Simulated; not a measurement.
# BaTiO3 (Pm-3m): following an unstable mode, part 2 of 3

Which phase does BaTiO3 (Pm-3m) fall into along its unstable mode, and how much energy does it gain?

DFT PBEsol, scalar-relativistic, plane waves, PAW.

So far. Step 4 (The mode frozen in, largest atomic shift 0.08 Å): The run ends at a pressure of 1.78 GPa, with forces up to 0.12 eV/Å. Step 5 (Energy along the mode, all amplitudes (two of the runs …): The lowest of the steps tried is at 0.08 Å, 2.31 meV/atom below the parent; the bottom of the well need not coincide with a step.

### Step 6. Relaxation from the frozen mode

Starting from the lowest point found, all atoms and the cell are let go, so that strain and other modes of the same symmetry can join in.

input.yaml reads:

```yaml
crystal:
  lattice:
    - [3.9698861529, 0.0, 0.0]
    - [0.0, 3.9698861529, 0.0]
    - [0.0, 0.0, 3.9698861529]
  atoms:
    - { symbol: Ba, position: [0.5, 0.5001706, 0.5001706] }
    - { symbol: Ti, position: [0.0, 0.0118283595, 0.0118283595] }
    - { symbol: O, position: [0.5, -0.009555608, -0.009555608] }
    - { symbol: O, position: [0.0, 0.482257908, -0.009555608] }
    - { symbol: O, position: [0.0, -0.009555608, 0.482257908] }
kpoints:
  mp_grid: { grid: [8, 8, 8] }
hamiltonian:
  xc: pbesol
scf:
  occupations: { method: fixed }
output:
  forces: true
  stress: true
  eigenvalues: true
relax:
  adjacent_minimum: "off"
  f_tol: 0.002
  max_steps: 120
  cell: { stress_tol: 0.03 }
```

Command:

```sh
$ dft run input.yaml --threads 4 --pin off --max-ram 7168MiB --backend cpu --events-out ev --progress --plain --runs-dir out
```

Numbers of over 12 decimals in the logs are rounded to 6 here.

Log:

```text
[...]
Crystal: 5 atoms, lattice volume = 62.565 Å³
Basis set: ecut = 420 eV, 1237 PW (Γ), exchange–correlation on 54×54×54 points (8 copies of the dense FFT grid, shifted against one another)
Bands: 25, of which v1, the nominal top of the filled ones, is band 20 counted from 1 (19 counted from 0)
Symmetry: 4 space group operations
[...]
k-points: 105 of 512 (time reversal used)
[...]
SCF iter   1: F=—  HF=-10027.507567 eV  |F-HF|=—  |Δ(HF+E_count)|=         —  Δρ=1.70e-2  dr2=1.54e-1  ethr=1.77e-3  ⟨swp⟩=4.5  Hψ=11130  notcnv=0  defer=236
[...]
SCF iter   8: F=-10027.474087 eV  HF=-10027.474087 eV  |F-HF|=5.13e-8  |Δ(HF+E_count)|=   1.84e-7  Δρ=1.12e-5  dr2=7.27e-8  ethr=2.50e-10  ⟨swp⟩=10.1  Hψ=16497  notcnv=0
SCF 1 converged in 8 iterations: F = -10027.474087 eV  dr2 = 7.27e-8
[...]
relax step   1: F+E_penalty+E_count = -10027.47408715 eV  Δ(F+E_penalty+E_count) = +0.000e0 eV  max|allowed force component| = 1.139e-1 eV/Å  Δτ_max = 0.0000 Å  P = +1.781 GPa  Ω = 62.565 Å³  (8 SCF iters, dr2 threshold 1.00e-7 eV, accepted)
Crystal: 5 atoms, lattice volume = 63.190 Å³
[...]
iter 1 solved again at ethr=2.57e-6 eV; its pass at ethr=3.10e-3 eV (dr2=1.03e-3 eV) is discarded
[...]
SCF iter   6: F=-10027.477348 eV  HF=-10027.477348 eV  |F-HF|=5.48e-8  |Δ(HF+E_count)|=   1.58e-7  Δρ=1.32e-5  dr2=9.71e-8  ethr=1.25e-9  ⟨swp⟩=9.5  Hψ=15124  notcnv=0
SCF 2 converged in 6 iterations: F = -10027.477348 eV  dr2 = 9.71e-8
relax step   2: F+E_penalty+E_count = -10027.47734835 eV  Δ(F+E_penalty+E_count) = -3.261e-3 eV  max|allowed force component| = 4.975e-2 eV/Å  Δτ_max = 0.0088 Å  P = -0.068 GPa  Ω = 63.190 Å³  energy of the carried Pulay correction = -2.365e-3 eV  (6 SCF iters, dr2 threshold 5.00e-7 eV, accepted)
Crystal: 5 atoms, lattice volume = 63.268 Å³
[...]
SCF iter   5: F=-10027.477798 eV  HF=-10027.477798 eV  |F-HF|=1.39e-7  |Δ(HF+E_count)|=   7.65e-9  Δρ=2.24e-5  dr2=2.40e-7  ethr=1.25e-9  ⟨swp⟩=9.9  Hψ=15548  notcnv=0
SCF 3 converged in 5 iterations: F = -10027.477798 eV  dr2 = 2.40e-7
relax step   3: F+E_penalty+E_count = -10027.47779803 eV  Δ(F+E_penalty+E_count) = -4.497e-4 eV  max|allowed force component| = 6.402e-2 eV/Å  Δτ_max = 0.0053 Å  P = -0.307 GPa  Ω = 63.268 Å³  energy of the carried Pulay correction = -2.658e-3 eV  (5 SCF iters, dr2 threshold 5.00e-7 eV, accepted)
[...]
relax step   4: F+E_penalty+E_count = -10027.47845850 eV  Δ(F+E_penalty+E_count) = -6.605e-4 eV  max|allowed force component| = 4.717e-2 eV/Å  Δτ_max = 0.0038 Å  P = -0.162 GPa  Ω = 63.238 Å³  energy of the carried Pulay correction = -2.546e-3 eV  (4 SCF iters, dr2 threshold 5.00e-7 eV, accepted)
[...]
relax step   5: F+E_penalty+E_count = -10027.47822511 eV  Δ(F+E_penalty+E_count) = +2.334e-4 eV  max|allowed force component| = 2.759e-2 eV/Å  Δτ_max = 0.0168 Å  P = -0.147 GPa  Ω = 63.468 Å³  energy of the carried Pulay correction = -3.410e-3 eV  (7 SCF iters, dr2 threshold 2.01e-7 eV, accepted)
[...]
relax step   6: F+E_penalty+E_count = -10027.47887612 eV  Δ(F+E_penalty+E_count) = -6.510e-4 eV  max|allowed force component| = 4.055e-3 eV/Å  Δτ_max = 0.0052 Å  P = +0.004 GPa  Ω = 63.350 Å³  energy of the carried Pulay correction = -2.966e-3 eV  (5 SCF iters, dr2 threshold 3.56e-7 eV, accepted)
[...]
relax step   7: F+E_penalty+E_count = -10027.47883364 eV  Δ(F+E_penalty+E_count) = +4.248e-5 eV  max|allowed force component| = 6.419e-4 eV/Å  Δτ_max = 0.0005 Å  P = -0.004 GPa  Ω = 63.362 Å³  energy of the carried Pulay correction = -3.012e-3 eV  (6 SCF iters, dr2 threshold 1.03e-9 eV, accepted)
[...]
relax step   8: F+E_penalty+E_count = -10027.48255494 eV  Δ(F+E_penalty+E_count) = -3.721e-3 eV  max|allowed force component| = 7.473e-4 eV/Å  Δτ_max = 0.0000 Å  P = +0.092 GPa  Ω = 63.362 Å³  stress off target by 1.50e-1 GPa  SCF on the basis re-selected at this cell (its energy is not comparable with the rows above)  (7 SCF iters)
[...]
relax step   9: F+E_penalty+E_count = -10027.48238160 eV  Δ(F+E_penalty+E_count) = +1.733e-4 eV  max|allowed force component| = 7.201e-4 eV/Å  Δτ_max = 0.0017 Å  P = +0.011 GPa  Ω = 63.418 Å³  energy of the carried Pulay correction = -2.089e-4 eV  (5 SCF iters, dr2 threshold 5.65e-8 eV, accepted)
[...]
SCF iter   7: F=-10027.482618 eV  HF=-10027.482618 eV  |F-HF|=1.82e-12  |Δ(HF+E_count)|=  9.91e-10  Δρ=5.76e-8  dr2=2.09e-12  ethr=1.00e-12  ⟨swp⟩=11.0  Hψ=18992  notcnv=0
SCF 10 converged in 7 iterations: F = -10027.482618 eV  dr2 = 2.09e-12
relax step  10: F+E_penalty+E_count = -10027.48261795 eV  Δ(F+E_penalty+E_count) = -2.364e-4 eV  max|allowed force component| = 7.364e-4 eV/Å  Δτ_max = 0.0000 Å  P = +0.013 GPa  Ω = 63.418 Å³  stress off target by 1.61e-2 GPa  SCF on the basis re-selected at this cell (its energy is not comparable with the rows above)  (7 SCF iters)
[...]
SCF converged after 7 iterations
Free energy (F): -10027.482618 eV
[...]
Internal energy: -10027.482618 eV  (E = F + TS)
E sigma→0 (E₀):  -10027.482618 eV
Fermi energy:    10.313570 eV
[...]
--- Forces (eV/Å), atoms counted from 1 ---
  atom   1  Ba     0.00000000    -0.00007121    -0.00007121
  atom   2  Ti    -0.00000000    -0.00018971    -0.00018971
  atom   3  O     -0.00000000     0.00073634     0.00073634
  atom   4  O     -0.00000000    -0.00033515    -0.00014066
  atom   5  O     -0.00000000    -0.00014066    -0.00033515
  max |Σ_I F_I| component: 3.99e-7 eV/Å
--- Stress (GPa, compression-positive) ---
        0.008276       0.000000       0.000000
        0.000000       0.016075      -0.000061
        0.000000      -0.000061       0.016075
  P = ⅓ Tr σ = 0.0135 GPa (0.135 kbar)
--- Band table (eV; the first three rows and the last of 105) ---
  k-point 0: bands = [... 16 lower, 9.1310, 9.9054, 9.9141, 10.0054, 12.4575, 12.6519, 12.7180, 14.7912, ... 1 higher]
  k-point 1: bands = [... 16 lower, 9.0258, 9.6426, 9.8235, 9.9433, 12.5411, 12.8445, 12.8897, 14.7996, ... 1 higher]
  k-point 2: bands = [... 16 lower, 8.7630, 9.0990, 9.6500, 9.7815, 12.6020, 13.3855, 13.3906, 14.7962, ... 1 higher]
  k-point 104: bands = [... 16 lower, 7.9857, 10.1712, 10.2965, 10.3136, 14.7142, 14.7474, 14.8350, 16.9236, ... 1 higher]
--- Relaxed structure (8 steps of the walk, 8 accepted, 2 SCFs on fresh bases) ---
  F+E_penalty+E_count = -10027.48261795 eV   max|allowed force component| = 7.364e-4 eV/Å   (the final SCF, on the basis selected at the relaxed cell)
  cell:  # Å, volume = 63.4178 Å³
    - [3.949937, 0, 0]
    - [0, 4.006925, 0.00722209]
    - [0, 0.00722209, 4.006925]
  atoms:
    - { symbol: Ba, position: [0.500000, 0.502691, 0.502691] }
    - { symbol: Ti, position: [0, 0.015466, 0.015466] }
    - { symbol: O, position: [0.500000, -0.012932, -0.012932] }
    - { symbol: O, position: [0, 0.480506, -0.010586] }
    - { symbol: O, position: [0, -0.010586, 0.480506] }
```

Elapsed: 2.2 min, on 4 threads of Arm Neoverse N1, shared host; peak memory 0.54 GiB; 6.5 min of CPU time.

Relaxation path:

```csv
step,energy less that of the first step (eV),largest force component (eV/Å),pressure (GPa),volume (Å³)
1,0.0000,0.1139,1.78,62.57
2,-0.0033,0.0497,-0.07,63.19
3,-0.0037,0.0640,-0.31,63.27
4,-0.0044,0.0472,-0.16,63.24
5,-0.0041,0.0276,-0.15,63.47
6,-0.0048,0.0041,0.00,63.35
7,-0.0047,0.0006,0.00,63.36
8*,-0.0085,0.0007,0.09,63.36
9,-0.0083,0.0007,0.01,63.42
10*,-0.0085,0.0007,0.01,63.42
```

Relaxation steps marked * repeat the geometry before them on a plane-wave basis chosen anew for their cell, so energy and pressure can jump there.

The run keeps the 4 symmetry operations that it works with, so distortions that break them were not tested.

```csv
"conventional cell, symmetrised",before,after,change
a (Å),3.970,3.950,-0.5 %
b (Å),5.614,5.656,+0.8 %
c (Å),5.614,5.677,+1.1 %
volume (Å³/atom),12.51,12.68,+1.4 %
```

The atoms that moved most (Å, as changes of fractional coordinates times the final cell):

```csv
atom,dx,dy,dz,length
Ti2,0.000,0.015,0.015,0.021
O3,0.000,-0.014,-0.014,0.019
Ba1,0.000,0.010,0.010,0.014
O5,0.000,-0.004,-0.007,0.008
O4,0.000,-0.007,-0.004,0.008
```

Final coordinates:

```cif
data_structure
_symmetry_space_group_name_H-M 'P 1'
_symmetry_Int_Tables_number 1
_cell_length_a 3.9499
_cell_length_b 4.0069
_cell_length_c 4.0069
_cell_angle_alpha 89.793
_cell_angle_beta 90.000
_cell_angle_gamma 90.000
_cell_volume 63.42
loop_
_atom_site_label
_atom_site_type_symbol
_atom_site_fract_x
_atom_site_fract_y
_atom_site_fract_z
_atom_site_occupancy
Ba1 Ba 0.50000 0.50269 0.50269 1
Ti2 Ti 0.00000 0.01547 0.01547 1
O3 O 0.50000 0.98707 0.98707 1
O4 O 0.00000 0.48051 0.98941 1
O5 O 0.00000 0.98941 0.48051 1
```

Numbers from this step:

* pressure: 0.01348 GPa
* gap on the k-mesh: 2.144 eV
* volume per atom: 12.68 Å³

The distorted start has space group Amm2; the relaxation ends in Amm2.

### Step 7. The new phase in its own primitive cell

The relaxed structure is symmetrised, reduced to its primitive cell and relaxed tightly, as its phonons need.

input.yaml reads:

```yaml
crystal:
  lattice:
    - [3.9499365261, 0.0, 0.0]
    - [0.0, 2.8282169942, 2.8384305682]
    - [0.0, -2.8282169942, 2.8384305682]
  atoms:
    - { symbol: Ba, position: [0.5, 0.502690926, 0.502690926] }
    - { symbol: Ti, position: [0.0, 0.0154659334, 0.0154659334] }
    - { symbol: O, position: [0.5, 0.9870683732, 0.9870683732] }
    - { symbol: O, position: [0.0, 0.4805060301, 0.9894143888] }
    - { symbol: O, position: [0.0, 0.9894143888, 0.4805060301] }
kpoints:
  mp_grid: { grid: [6, 6, 6] }
hamiltonian:
  xc: pbesol
scf:
  occupations: { method: fixed }
output:
  forces: true
  stress: true
  eigenvalues: true
relax:
  adjacent_minimum: "off"
  f_tol: 0.001
  max_steps: 60
  cell: { stress_tol: 0.01 }
```

Log:

```text
[...]
Crystal: 5 atoms, lattice volume = 63.418 Å³
Basis set: ecut = 420 eV, 1229 PW (Γ), exchange–correlation on 54×54×54 points (8 copies of the dense FFT grid, shifted against one another)
Bands: 25, of which v1, the nominal top of the filled ones, is band 20 counted from 1 (19 counted from 0)
Symmetry: 4 space group operations
[...]
k-points: 52 of 216 (time reversal used)
[...]
--- Relaxed structure (5 steps of the walk, 5 accepted, 1 SCFs on fresh bases) ---
[...]
cell:  # Å, volume = 63.4247 Å³
    - [3.949885, 0, 0]
    - [0, 2.828352, 2.838640]
    - [0, -2.828352, 2.838640]
  atoms:
    - { symbol: Ba, position: [0.5, 0.502707, 0.502707] }
    - { symbol: Ti, position: [0, 0.015505, 0.015505] }
    - { symbol: O, position: [0.5, 0.987098, 0.987098] }
    - { symbol: O, position: [0, 0.480481, 0.989356] }
    - { symbol: O, position: [0, 0.989356, 0.480481] }
[key lines of the parts left out:]
SCF converged after 8 iterations
Free energy (F): -10027.482643 eV
Fermi energy:    10.311884 eV
P = ⅓ Tr σ = 0.0020 GPa (0.020 kbar)
```

Wall time 30 s (4 threads); peak memory 0.47 GiB.

Little changed from the start: no atom moved by 0.005 Å and no cell edge by 0.1 %.

This step gave:

```
pressure           : 0.002035 GPa
gap on the k-mesh  : 2.145 eV
direct gap on mesh : 2.454 eV
```

The largest force component left is 0.36 meV/Å and the pressure is 0.002 GPa, within the tolerances set. The cell now holds 12.68 Å³/atom.

(Continued in part 3 of 3.)

[Logs are printed without paths, hosts, clocks, repeated set-up lines and the standing remarks that a program may print on its own settings, such as how far it seeks lower states.]

[Hosts, paths, dates, database ids (printed as entryN), source tags and the programs' standing remarks are cut or masked in the printed files.]
